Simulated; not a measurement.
# The energy per atom of GeH4 molecule

Aim: the relaxed structure and energy per atom of GeH4 molecule, a reference for formation energies.

Method: plane-wave PAW DFT, r2SCAN; relaxation of a reference phase for chemical potentials; PAW set soft_1.

**1. Starting point**

The cell holds 5 atoms: 1 Ge and 4 H. Cell: a = 11.000 Å, b = 11.500 Å, c = 12.000 Å, α = 90.0°, β = 90.0°, γ = 90.0°. Vacuum lies along a, b and c.

**2. Reference phase**

The free atoms are relaxed at fixed cell.

r2scan/input.yaml

```yaml
crystal:
  lattice:
    - [11.0, 0.0, 0.0]
    - [0.0, 11.5, 0.0]
    - [0.0, 0.0, 12.0]
  atoms:
    - { symbol: Ge, position: [0.5, 0.5, 0.5] }
    - { symbol: H, position: [0.580165, 0.57668, 0.573485] }
    - { symbol: H, position: [0.419835, 0.42332, 0.573485] }
    - { symbol: H, position: [0.419835, 0.57668, 0.426515] }
    - { symbol: H, position: [0.580165, 0.42332, 0.426515] }
basis:
  ecutwfc: 500
  xc_grid: 2
hamiltonian:
  xc: r2scan
  pseudopotentials: { kind: paw, paw: { folder: soft_1 } }
kpoints:
  mp_grid: { grid: [1, 1, 1] }
scf:
  occupations: { method: fixed }
  max_iter: 150
output:
  forces: true
relax:
  f_tol: 0.01
  max_steps: 60
checkpoint:
  write: "../r2scan.run"
  compress: false
  write_wavefunctions: false
  write_every: 100000
```

Command:

```
dft run input.yaml --threads 4 --pin off --max-ram 6594MiB --backend cpu --events-out ev --progress --plain --runs-dir out
```

Numbers of over 12 decimals in the logs are rounded to 6 here.

Output:

```text
[... repeated set-up lines and file paths are left out, and long positions are rounded to six places ...]
Engine: dft, x86_64-unknown-linux-gnu
Pseudopotentials: kind: paw
Pseudopotential: Ge, paw, valence charge 14, recommended cutoff 500 eV (meta_gga), soft_1/Ge.paw
Pseudopotential: H, paw, valence charge 1, recommended cutoff 500 eV (meta_gga), soft_1/H.paw
Functional definition: r2SCAN
  parameter k0 = 0.174
  parameter k1 = 0.065
  parameter a1 = 4.9479
  exchange = r2scan_x(k0 = k0, k1 = k1, a1 = a1)
  correlation = r2scan_c
Crystal: 5 atoms, lattice volume = 1518.000 Å³
Basis set: ecut = 500 eV, 38547 PW (Γ), exchange–correlation on 162×180×180 points (8 copies of the dense FFT grid, shifted against one another)
Bands: 14, of which v1, the nominal top of the filled ones, is band 9 counted from 1 (8 counted from 0)
Symmetry: 4 space group operations
Space group: P222 (ITA 16), of the structure as read, at distance tolerance 1.1e-4 Å
k-points: 1
Non-local potential: Ge, projectors of the file, l = 0: 2, l = 1: 2, l = 2: 3, l = 3: 1
Non-local potential: H, projectors of the file, l = 0: 2, l = 1: 1
PAW form: soft (Blöchl's): semilocal exchange-correlation on the pseudo side does not see the compensation charge
PAW frozen core: Ge, regenerated for the run's functional (the file was generated under x = pbe(κ = 0.804, μ = 0.219515), c = pbe(β = 0.066725))
PAW one-centre angular grid: Ge, 590 points (default); XC on 160 Gauss nodes
PAW one-centre angular grid: H, 302 points (default); XC on 160 Gauss nodes
Initial density: superposition of atomic densities (neutral atoms: chi_scale 0, normalization atom)
Initial wavefunctions: pseudopotential atomic-orbital guess
Functional: x = r2scan, c = r2scan; τ floored in thin density (d = 2e-4 eV/Å³)
SCF iter   1: F=—  HF=-4366.882104 eV  |F-HF|=—  |Δ(HF+E_count)|=         —  Δρ=1.46e-2  dr2=2.75e0  dr2_τ=2.29e-2  ethr=3.10e-3  ⟨swp⟩=6.0  Hψ=80  notcnv=0  defer=1
preconditioner: auto → Resta (q_TF=auto, 1.303 Å⁻¹)  ε∞=1.1  [insulator: Δε(μ)=9.515 eV  Ē_g=11.831 eV  n_scr=56 (ndim 8)  ℏωp=2.7 eV  f_vac=0.872  ε∞_Penn≈1.1  vacuum switching on, ρ_ref=1.0e-2 e/Å³]
SCF iter   2: F=—  HF=-4366.231530 eV  |F-HF|=—  |Δ(HF+E_count)|=   6.51e-1  Δρ=6.16e-3  dr2=4.70e-1  dr2_τ=7.76e-3  ethr=3.10e-3  ⟨swp⟩=4.0  Hψ=38  notcnv=0  defer=1
SCF iter   3: F=—  HF=-4366.139968 eV  |F-HF|=—  |Δ(HF+E_count)|=   9.16e-2  Δρ=5.45e-4  dr2=1.91e-3  dr2_τ=7.04e-5  ethr=2.61e-3  ⟨swp⟩=4.0  Hψ=28  notcnv=0
automatic band count: iteration 3 solves 13 bands in place of 14: the levels show a gap, and the empty bands left out lie too high to hold charge; the band table lists the bands solved (type scf.n_extra_bands for more)
SCF iter   4: F=—  HF=-4366.140498 eV  |F-HF|=—  |Δ(HF+E_count)|=   5.31e-4  Δρ=2.18e-4  dr2=4.69e-4  dr2_τ=2.02e-5  ethr=1.06e-5  ⟨swp⟩=7.0  Hψ=39  notcnv=0  defer=2
SCF iter   5: F=—  HF=-4366.140767 eV  |F-HF|=—  |Δ(HF+E_count)|=   2.69e-4  Δρ=9.13e-5  dr2=6.98e-5  dr2_τ=2.35e-6  ethr=2.60e-6  ⟨swp⟩=6.0  Hψ=30  notcnv=0  defer=2
SCF iter   6: F=—  HF=-4366.140798 eV  |F-HF|=—  |Δ(HF+E_count)|=   3.05e-5  Δρ=2.17e-5  dr2=2.70e-6  dr2_τ=7.94e-8  ethr=3.88e-7  ⟨swp⟩=4.0  Hψ=27  notcnv=0  defer=2
SCF iter   7: F=-4366.140803 eV  HF=-4366.140803 eV  |F-HF|=7.76e-8  |Δ(HF+E_count)|=   5.26e-6  Δρ=2.74e-6  dr2=6.02e-8  dr2_τ=9.38e-10  ethr=1.39e-8  ⟨swp⟩=5.0  Hψ=52  notcnv=0
SCF 1 converged in 7 iterations: F = -4366.140803 eV  dr2 = 6.02e-8
  greatest PAW one-centre occupation: 0.998 electrons in one spin orbital (limit 2), on the Ge atom at site 0 (counted from 0), in its partial waves of l = 2
relax step   1: F+E_penalty+E_count = -4366.14080331 eV  Δ(F+E_penalty+E_count) = +0.000e0 eV  max|allowed force component| = 8.248e-2 eV/Å  Δτ_max = 0.0000 Å  (7 SCF iters, dr2 threshold 2.50e-6 eV, accepted)
[... the SCF cycles and remarks between the steps are left out from here to the last step ...]
relax step   2: F+E_penalty+E_count = -4366.14314848 eV  Δ(F+E_penalty+E_count) = -2.345e-3 eV  max|allowed force component| = 1.412e-2 eV/Å  Δτ_max = 0.0070 Å  (4 SCF iters, dr2 threshold 4.25e-7 eV, accepted)
SCF iter   1: F=—  HF=-4366.143174 eV  |F-HF|=—  |Δ(HF+E_count)|=         —  Δρ=4.60e-5  dr2=2.10e-5  dr2_τ=1.86e-6  ethr=1.22e-6  ⟨swp⟩=6.0  Hψ=46  notcnv=0  defer=1
automatic band count: iteration 1 solves 12 bands in place of 14: the levels show a gap, and the empty bands left out lie too high to hold charge; the band table lists the bands solved (type scf.n_extra_bands for more)
SCF iter   2: F=—  HF=-4366.143230 eV  |F-HF|=—  |Δ(HF+E_count)|=   5.68e-5  Δρ=2.11e-5  dr2=2.82e-6  dr2_τ=1.77e-7  ethr=1.17e-7  ⟨swp⟩=4.0  Hψ=28  notcnv=0  defer=1
SCF iter   3: F=—  HF=-4366.143217 eV  |F-HF|=—  |Δ(HF+E_count)|=   1.30e-5  Δρ=4.46e-6  dr2=1.19e-7  dr2_τ=1.04e-8  ethr=1.57e-8  ⟨swp⟩=5.0  Hψ=28  notcnv=0  defer=1
SCF iter   4: F=-4366.143222 eV  HF=-4366.143221 eV  |F-HF|=1.21e-6  |Δ(HF+E_count)|=   3.31e-6  Δρ=1.23e-6  dr2=2.07e-8  dr2_τ=1.09e-9  ethr=5.56e-10  ⟨swp⟩=7.0  Hψ=64  notcnv=0
SCF 3 converged in 4 iterations: F = -4366.143222 eV  dr2 = 2.07e-8
relax step   3: F+E_penalty+E_count = -4366.14322199 eV  Δ(F+E_penalty+E_count) = -7.351e-5 eV  max|allowed force component| = 1.774e-4 eV/Å  Δτ_max = 0.0014 Å  (4 SCF iters, accepted)
iter 1 solved again at ethr=1.16e-10 eV; its pass at ethr=3.10e-3 eV (dr2=2.09e-8 eV) is discarded
SCF iter   1: F=—  HF=-4366.143221 eV  |F-HF|=—  |Δ(HF+E_count)|=         —  Δρ=1.23e-6  dr2=2.07e-8  dr2_τ=1.09e-9  ethr=1.16e-10  ⟨swp⟩=1.0  Hψ=52  notcnv=0  defer=3
SCF iter   2: F=-4366.143222 eV  HF=-4366.143222 eV  |F-HF|=3.68e-7  |Δ(HF+E_count)|=   8.82e-7  Δρ=6.94e-7  dr2=4.01e-9  dr2_τ=2.76e-10  ethr=1.15e-10  ⟨swp⟩=5.0  Hψ=46  notcnv=0
SCF 4 converged in 2 iterations: F = -4366.143222 eV  dr2 = 4.01e-9
SCF converged after 2 iterations
Free energy (F): -4366.143222 eV
Harris-Foulkes:  -4366.143222 eV  (|F-HF|=3.68e-7)
Internal energy: -4366.143222 eV  (E = F + TS)
E sigma→0 (E₀):  -4366.143222 eV
Fermi energy:    -8.465906 eV
--- Per-component energies (eV) ---
  E_band       = -370.729093
  E_kinetic    = 144.567638
  E_local      = -4873.332578  (includes V_loc(G=0)·N_el)
  E_nonlocal   = 223.068379
  E_hartree    = 2277.834757
  E_xc         = -100.361752
  E_vxc        = -117.553103  (∫ρ·V_xc dr)
  E_paw        = -2030.987760  (= ΣΔE_a)
  E_vpaw       = -310.149083  (= ΣTr[D̂ρ^β])
  E_aug_tail   = -0.000316  (compensation charges beyond the density's cutoff)
  E_vtau       = 6.999589  (kinetic-family band-sum trace: ∫τ·v_τ [+ j·A + Jᵃ·Aᵃ] dr)
  E_ewald      = -5.845828
  E_core_change = -1.085761  (= ΣΔE_core)
  E_smearing   = -0.000000  (= −TS)
  E_closure    = 0.000000  (closes the sum)
  Σ components = -4366.143222   (vs F -4366.143222, Δ=0.00e0)
--- Forces (eV/Å), atoms counted from 1 ---
  atom   1  Ge     0.00000000     0.00000000     0.00000000
  atom   2  H     -0.00019680    -0.00020366    -0.00021584
  atom   3  H      0.00019680     0.00020366    -0.00021584
  atom   4  H      0.00019680    -0.00020366     0.00021584
  atom   5  H     -0.00019680     0.00020366     0.00021584
  max |Σ_I F_I| component: 5.42e-20 eV/Å
--- Relaxed structure (3 steps of the walk, 3 accepted, 0 SCFs on fresh bases) ---
  F+E_penalty+E_count = -4366.14322199 eV   max|allowed force component| = 1.774e-4 eV/Å
  atoms:
    - { symbol: Ge, position: [0.5, 0.5, 0.5] }
    - { symbol: H, position: [0.579725, 0.576259, 0.573082] }
    - { symbol: H, position: [0.420275, 0.423741, 0.573082] }
    - { symbol: H, position: [0.420275, 0.576259, 0.426918] }
    - { symbol: H, position: [0.579725, 0.423741, 0.426918] }
```

It took 36 s on 4 threads of AMD EPYC 7R13 (Zen 3), shared host; peak memory 1.3 GiB.

Relaxation path:

```csv
step,energy less that of the first step (eV),largest force component (eV/Å)
1,0.0000,0.0825
2,-0.0023,0.0141
3,-0.0024,0.0002
```

Forces are held to the 4 operations that the run works with; a distortion that breaks them can't arise in this run.

Final coordinates:

```xyz
5
Lattice="11.0000 0.0000 0.0000 0.0000 11.5000 0.0000 0.0000 0.0000 12.0000" Properties=species:S:1:pos:R:3
Ge    5.5000    5.7500    6.0000
H     6.3770    6.6270    6.8770
H     4.6230    4.8730    6.8770
H     4.6230    6.6270    5.1230
H     6.3770    4.8730    5.1230
```

This step gave:

```yaml
energy_per_atom_on_the_program_s_zero: -873.2286 eV
```

The relaxation ends 0.5 meV an atom lower, with a largest force component of 1.8e-4 eV/Å.

**3. Summary of results**

```
formation energy from Ge (diamond) and H (H2 molecule) : 0.111 eV/atom
```

What this shows: From the first step to the last the energy fell by 0.002 eV, and the largest move was 0.008 Å (H4 and 3 other atoms alike). The energy per atom is on the program's own zero and has a meaning only in differences between runs alike.

[Logs are printed without paths, hosts, clocks, repeated set-up lines and the standing remarks that a program may print on its own settings, such as how far it seeks lower states.]

[Elemental Th, Pa, Ac and Ra were run at their measured lattice, without relaxation.]

[Hosts, paths, dates, database ids (printed as entryN), source tags and the programs' standing remarks are cut or masked in the printed files.]
